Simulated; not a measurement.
# Magnetic state of GdSnAu from several starts, part 2 of 2

Aim: find out whether GdSnAu carries moments, and which collinear order costs least.

Plane-wave spin-polarised DFT; first run at PBEsol; each input names its own settings.

So far, largest site moment (μB): step 2 (order 1, typed as ferro ++) 6.90; step 3 (start 2: antiferro +−) 6.90; step 4 (start 3: antiferro q=(0,0,1/2) +−+−) 6.91.

In doubt: couplings from runs with rigid moments are approximate, which bears on exchange couplings and what follows from them.

## Step 5: Run 4 (antiferro q=(0,1/2,0) +−−+)

Level of this step: PBEsol; plane-wave spin-polarised DFT, collinear, default PAW files, self-consistent single point.

The cell is doubled to 12 atoms to hold this order.

This run holds the same structure in another cell (b 4.698 → 9.396 Å, c 15.032 → 7.516 Å).

Input file input.yaml:

```yaml
crystal:
  lattice:
    - [4.697760253, 0.0, 0.0]
    - [-4.697760253, 8.13675944, 0.0]
    - [0.0, 0.0, 7.51578536]
  atoms:
    - { symbol: Gd, position: [0.0, 0.0, 0.89947589], spin: 7.0 }
    - { symbol: Gd, position: [0.0, 0.5, 0.89947589], spin: -7.0 }
    - { symbol: Gd, position: [0.0, 0.0, 0.39947589], spin: -7.0 }
    - { symbol: Gd, position: [0.0, 0.5, 0.39947589], spin: 7.0 }
    - { symbol: Sn, position: [0.66666667, 0.166666665, 0.12343887] }
    - { symbol: Sn, position: [0.66666667, 0.666666665, 0.12343887] }
    - { symbol: Sn, position: [0.33333333, 0.333333335, 0.62343887] }
    - { symbol: Sn, position: [0.33333333, 0.833333335, 0.62343887] }
    - { symbol: Au, position: [0.33333333, 0.333333335, 0.22217718] }
    - { symbol: Au, position: [0.33333333, 0.833333335, 0.22217718] }
    - { symbol: Au, position: [0.66666667, 0.166666665, 0.72217718] }
    - { symbol: Au, position: [0.66666667, 0.666666665, 0.72217718] }
magnetization:
  spin_polarized: true
kpoints:
  mp_grid: { grid: [12, 6, 6] }
hamiltonian:
  xc: pbesol
scf:
  occupations: { method: fermi_dirac, width: 0.15 }
  lower_state_search: "off"
checkpoint:
  write: ground.run
  compress: false
  write_wavefunctions: false
  write_every: 100000
```

The run is started by

```sh
> dft run input.yaml --threads 4 --pin off --max-ram 8192MiB --backend cpu --events-out ev --progress --plain --runs-dir out
```

Numbers of over 12 decimals in the logs are rounded to 6 here.

The program printed:

```text
band count auto-derived: 142, from the close of a first SCF at 140 (N_el = 204.0; filled up to band 102; 140 by the electrons, moments and atoms)
Engine: dft, aarch64-unknown-linux-gnu
Pseudopotentials: kind: paw
Pseudopotential: Gd, paw, valence charge 18, recommended cutoff 420 eV (normal), Gd.paw
Pseudopotential: Sn, paw, valence charge 14, recommended cutoff 420 eV (normal), Sn.paw
[...]
k-point 99 ↓: bands = [... 98 lower, 13.6795, 13.6795, 13.7764, 13.7764, 15.2322, 15.2322, 15.2702, 15.2702, ... 34 higher]
Bands: 142, of which v1, the nominal top of the filled ones, is band 102 counted from 1 (101 counted from 0)
Initial density: handed on by an earlier stage of this run
Starting moments: Σ|m| = 28 μB on 4 of 12 sites; this step starts from the density that it was given
[key lines of the parts left out:]
SCF converged after 20 iterations
Magnetization: 0.0000 μB (102.0000 up, 102.0000 down)
Free energy (F): -112750.049657 eV
Fermi energy:    14.654354 eV
```

Run time: 5 min. Hardware: 4 threads of Arm Neoverse V2, shared host; peak memory 4.2 GiB.

The run was cut off at the time limit after its SCF loop had closed; no result of it is taken.

## Step 6: Order 5, typed as antiferro q=(0,1/2,1/2) +−+−

This order needs a doubled cell of 12 atoms.

This run holds the same structure in another cell (b 4.698 → 9.396 Å, c 15.032 → 8.863 Å, α 90.0 → 58.0°, β 90.0 → 105.4°).

Input file input.yaml:

```yaml
crystal:
  lattice:
    - [4.697760253, 0.0, 0.0]
    - [-4.697760253, 8.13675944, 0.0]
    - [-2.3488801265, 4.06837972, 7.51578536]
  atoms:
    - { symbol: Gd, position: [0.0, 0.550262055, 0.89947589], spin: 7.0 }
    - { symbol: Gd, position: [0.0, 0.050262055, 0.89947589], spin: -7.0 }
    - { symbol: Gd, position: [0.0, 0.800262055, 0.39947589], spin: 7.0 }
    - { symbol: Gd, position: [0.0, 0.300262055, 0.39947589], spin: -7.0 }
    - { symbol: Sn, position: [0.66666667, 0.10494723, 0.12343887] }
    - { symbol: Sn, position: [0.66666667, 0.60494723, 0.12343887] }
    - { symbol: Sn, position: [0.33333333, 0.0216139, 0.62343887] }
    - { symbol: Sn, position: [0.33333333, 0.5216139, 0.62343887] }
    - { symbol: Au, position: [0.33333333, 0.222244745, 0.22217718] }
    - { symbol: Au, position: [0.33333333, 0.722244745, 0.22217718] }
    - { symbol: Au, position: [0.66666667, 0.805578075, 0.72217718] }
    - { symbol: Au, position: [0.66666667, 0.305578075, 0.72217718] }
magnetization:
  spin_polarized: true
kpoints:
  mp_grid: { grid: [12, 6, 12] }
hamiltonian:
  xc: pbesol
scf:
  occupations: { method: fermi_dirac, width: 0.15 }
  lower_state_search: "off"
checkpoint:
  write: ground.run
  compress: false
  write_wavefunctions: false
  write_every: 100000
```

The program printed:

```text
band count auto-derived: 142, from the close of a first SCF at 140 (N_el = 204.0; filled up to band 102; 140 by the electrons, moments and atoms)
Engine: dft, aarch64-unknown-linux-gnu
Pseudopotentials: kind: paw
Pseudopotential: Gd, paw, valence charge 18, recommended cutoff 420 eV (normal), Gd.paw
Pseudopotential: Sn, paw, valence charge 14, recommended cutoff 420 eV (normal), Sn.paw
Pseudopotential: Au, paw, valence charge 19, recommended cutoff 420 eV (normal), Au.paw
Functional definition: PBEsol
  exchange = pbesol_x
  correlation = pbesol_c
[...]
SCF iter   8: F=—  HF=-112737.488395 eV  |F-HF|=—  |Δ(HF+E_count)|=    4.46e0  Δρ=2.78e-2 (↑2.78e-2 ↓2.78e-2)  dr2=2.89e0  dr2_m=1.06e0  M=0.000 μB ∫|m|=28.492 μB  β_m=0.30  ethr=3.10e-3  ⟨swp⟩=4.6  Hψ=70844  notcnv=0  defer=431
Mixer restart at iter 8: flushing history
spin-set hold released at iteration 8 (site moments contracting): the magnetisation degrees of freedom join the quasi-Newton model from the next iteration; the mixer history was flushed
SCF iter   9: F=—  HF=-112743.877765 eV  |F-HF|=—  |Δ(HF+E_count)|=    6.39e0  Δρ=1.01e-2 (↑1.01e-2 ↓1.01e-2)  dr2=1.54e0  dr2_m=7.69e-2  M=0.000 μB ∫|m|=27.508 μB  β_m=0.53  ethr=1.41e-3  ⟨swp⟩=2.3  Hψ=64967  notcnv=0  defer=472
```

Wall time 5 min (4 threads); peak memory 7 GiB.

Residual by cycle:

cycle, log10 residual and a bar:
```
        1        3.5 ##############################
        2        3.5 #############################
        3        3.0 #########################
        4        2.1 #################
        5        2.0 #################
        6        1.9 ###############
        7        1.5 ############
        8        0.5 ##
        9        0.2
```

The run was cut off at its time limit.

After 9 cycles the residual stands at 1.5.

## Step 7: Ranking

Lowest of the starts tried; no proof of the ground state. Ranking, by row:

```tsv
typed order	final state	order kept	energy over the lowest (meV an atom)	energy (meV a magnetic atom)	largest moment (μB)	net moment (μB a cell)	atoms
ferro ++	ferromagnetic	yes	0	0	6.895	13.9	6
antiferro q=(0,0,1/2) +-+-	antiferromagnetic	yes	0.063	0.188	6.908	0	12
antiferro +-	antiferromagnetic	yes	1.005	3.014	6.904	0	6
```

## Step 8: Do the couplings give these energies?

Couplings from a run on the lowest state (rigid moments), the nearest shells, then any above a tenth of the largest J:

```tsv
pair	distance (Å)	mean J (meV)	range within the shell (meV)
Gd–Gd	3.76	1.87	0
Gd–Gd	4.70	0.157	0
Gd–Gd	6.02	0.0158	0
Gd–Gd	7.52	0.0494	0
Gd–Gd	8.14	-0.0254	0
Gd–Gd	8.86	-0.0366	0
Gd–Gd	8.96	-0.0687	0.11
Gd–Gd	9.40	-0.0117	0
```

With E = −Σ J e·e over ordered pairs, summed pair by pair out to 11.08 Å, the orders cost (meV a magnetic atom):

```tsv
typed order	self-consistent	from the couplings
ferro ++	0.0	0.0
antiferro q=(0,0,1/2) +-+-	0.2	1.9
antiferro +-	3.0	6.0
```

## Step 9: Summary of results

```json
{"lowest state found": "ferromagnetic (typed ferro ++)", "largest site moment in that state": "6.90 μB", "net moment a cell in that state": "13.9 μB", "next state": "antiferromagnetic, 0.188 meV a magnetic atom higher"}
```

**Reading.** Of the runs that finished, the ferromagnetic state from the start «ferro ++» lies lowest, with moments up to 6.90 μB, 0.19 meV a magnetic atom below the next, an antiferromagnetic state. The two lowest states lie so close that the mesh, the functional or spin–orbit coupling could swap them. The moments on Gd change by no more than 1 % between the orders, so they keep their size. A coupling run on the lowest state with moments reads a negative rotation (-4.0 meV a cell at q = (0.00, 0.25, 0.00) of its cell, a point of a coarse mesh), so another order, collinear or not, may lie lower; for orders in the ranking the self-consistent energies outweigh this reading. The couplings rank the orders as the self-consistent runs do; the largest miss is 2.97 meV, on an order at 3.01 meV. Not in the ranking, since the run did not finish: «antiferro q=(0,1/2,0) +−−+» and «antiferro q=(0,1/2,1/2) +−+−». These are free energies at a smearing of 0.15 eV; extrapolated to zero width the step to the next state is 0.686 meV a magnetic atom.

**Limits.** Only free energies at a smearing of 0.15 eV are compared; with states at the Fermi level the differences shift at zero width. Only 3 distinct collinear end states were compared; further patterns, canted and longer-period orders are not in the ranking. The cell is a computed entry of a database, at its computed volume; whether it is the phase that this substance takes at low temperature was not checked, so the results belong to this structure alone. The program's own search for lower states was off in the run that this rests on. Without a U the 4f levels lie too near the Fermi level, which distorts moments, couplings and any orbital moment. The 4f shell is half filled, so it carries no orbital moment to first order.

[Logs and program files are shortened in this print: banners, set-up blocks, solver, clock and traceback lines can be left out without a mark of their own.]

[Logs are printed without paths, hosts, clocks, repeated set-up lines and the standing remarks that a program may print on its own settings, such as how far it seeks lower states.]

[Hosts, paths, dates, database ids (printed as entryN), source tags and the programs' standing remarks are cut or masked in the printed files.]

[Where a cell is said to come from a database of computed structures, the database is the Materials Project.]
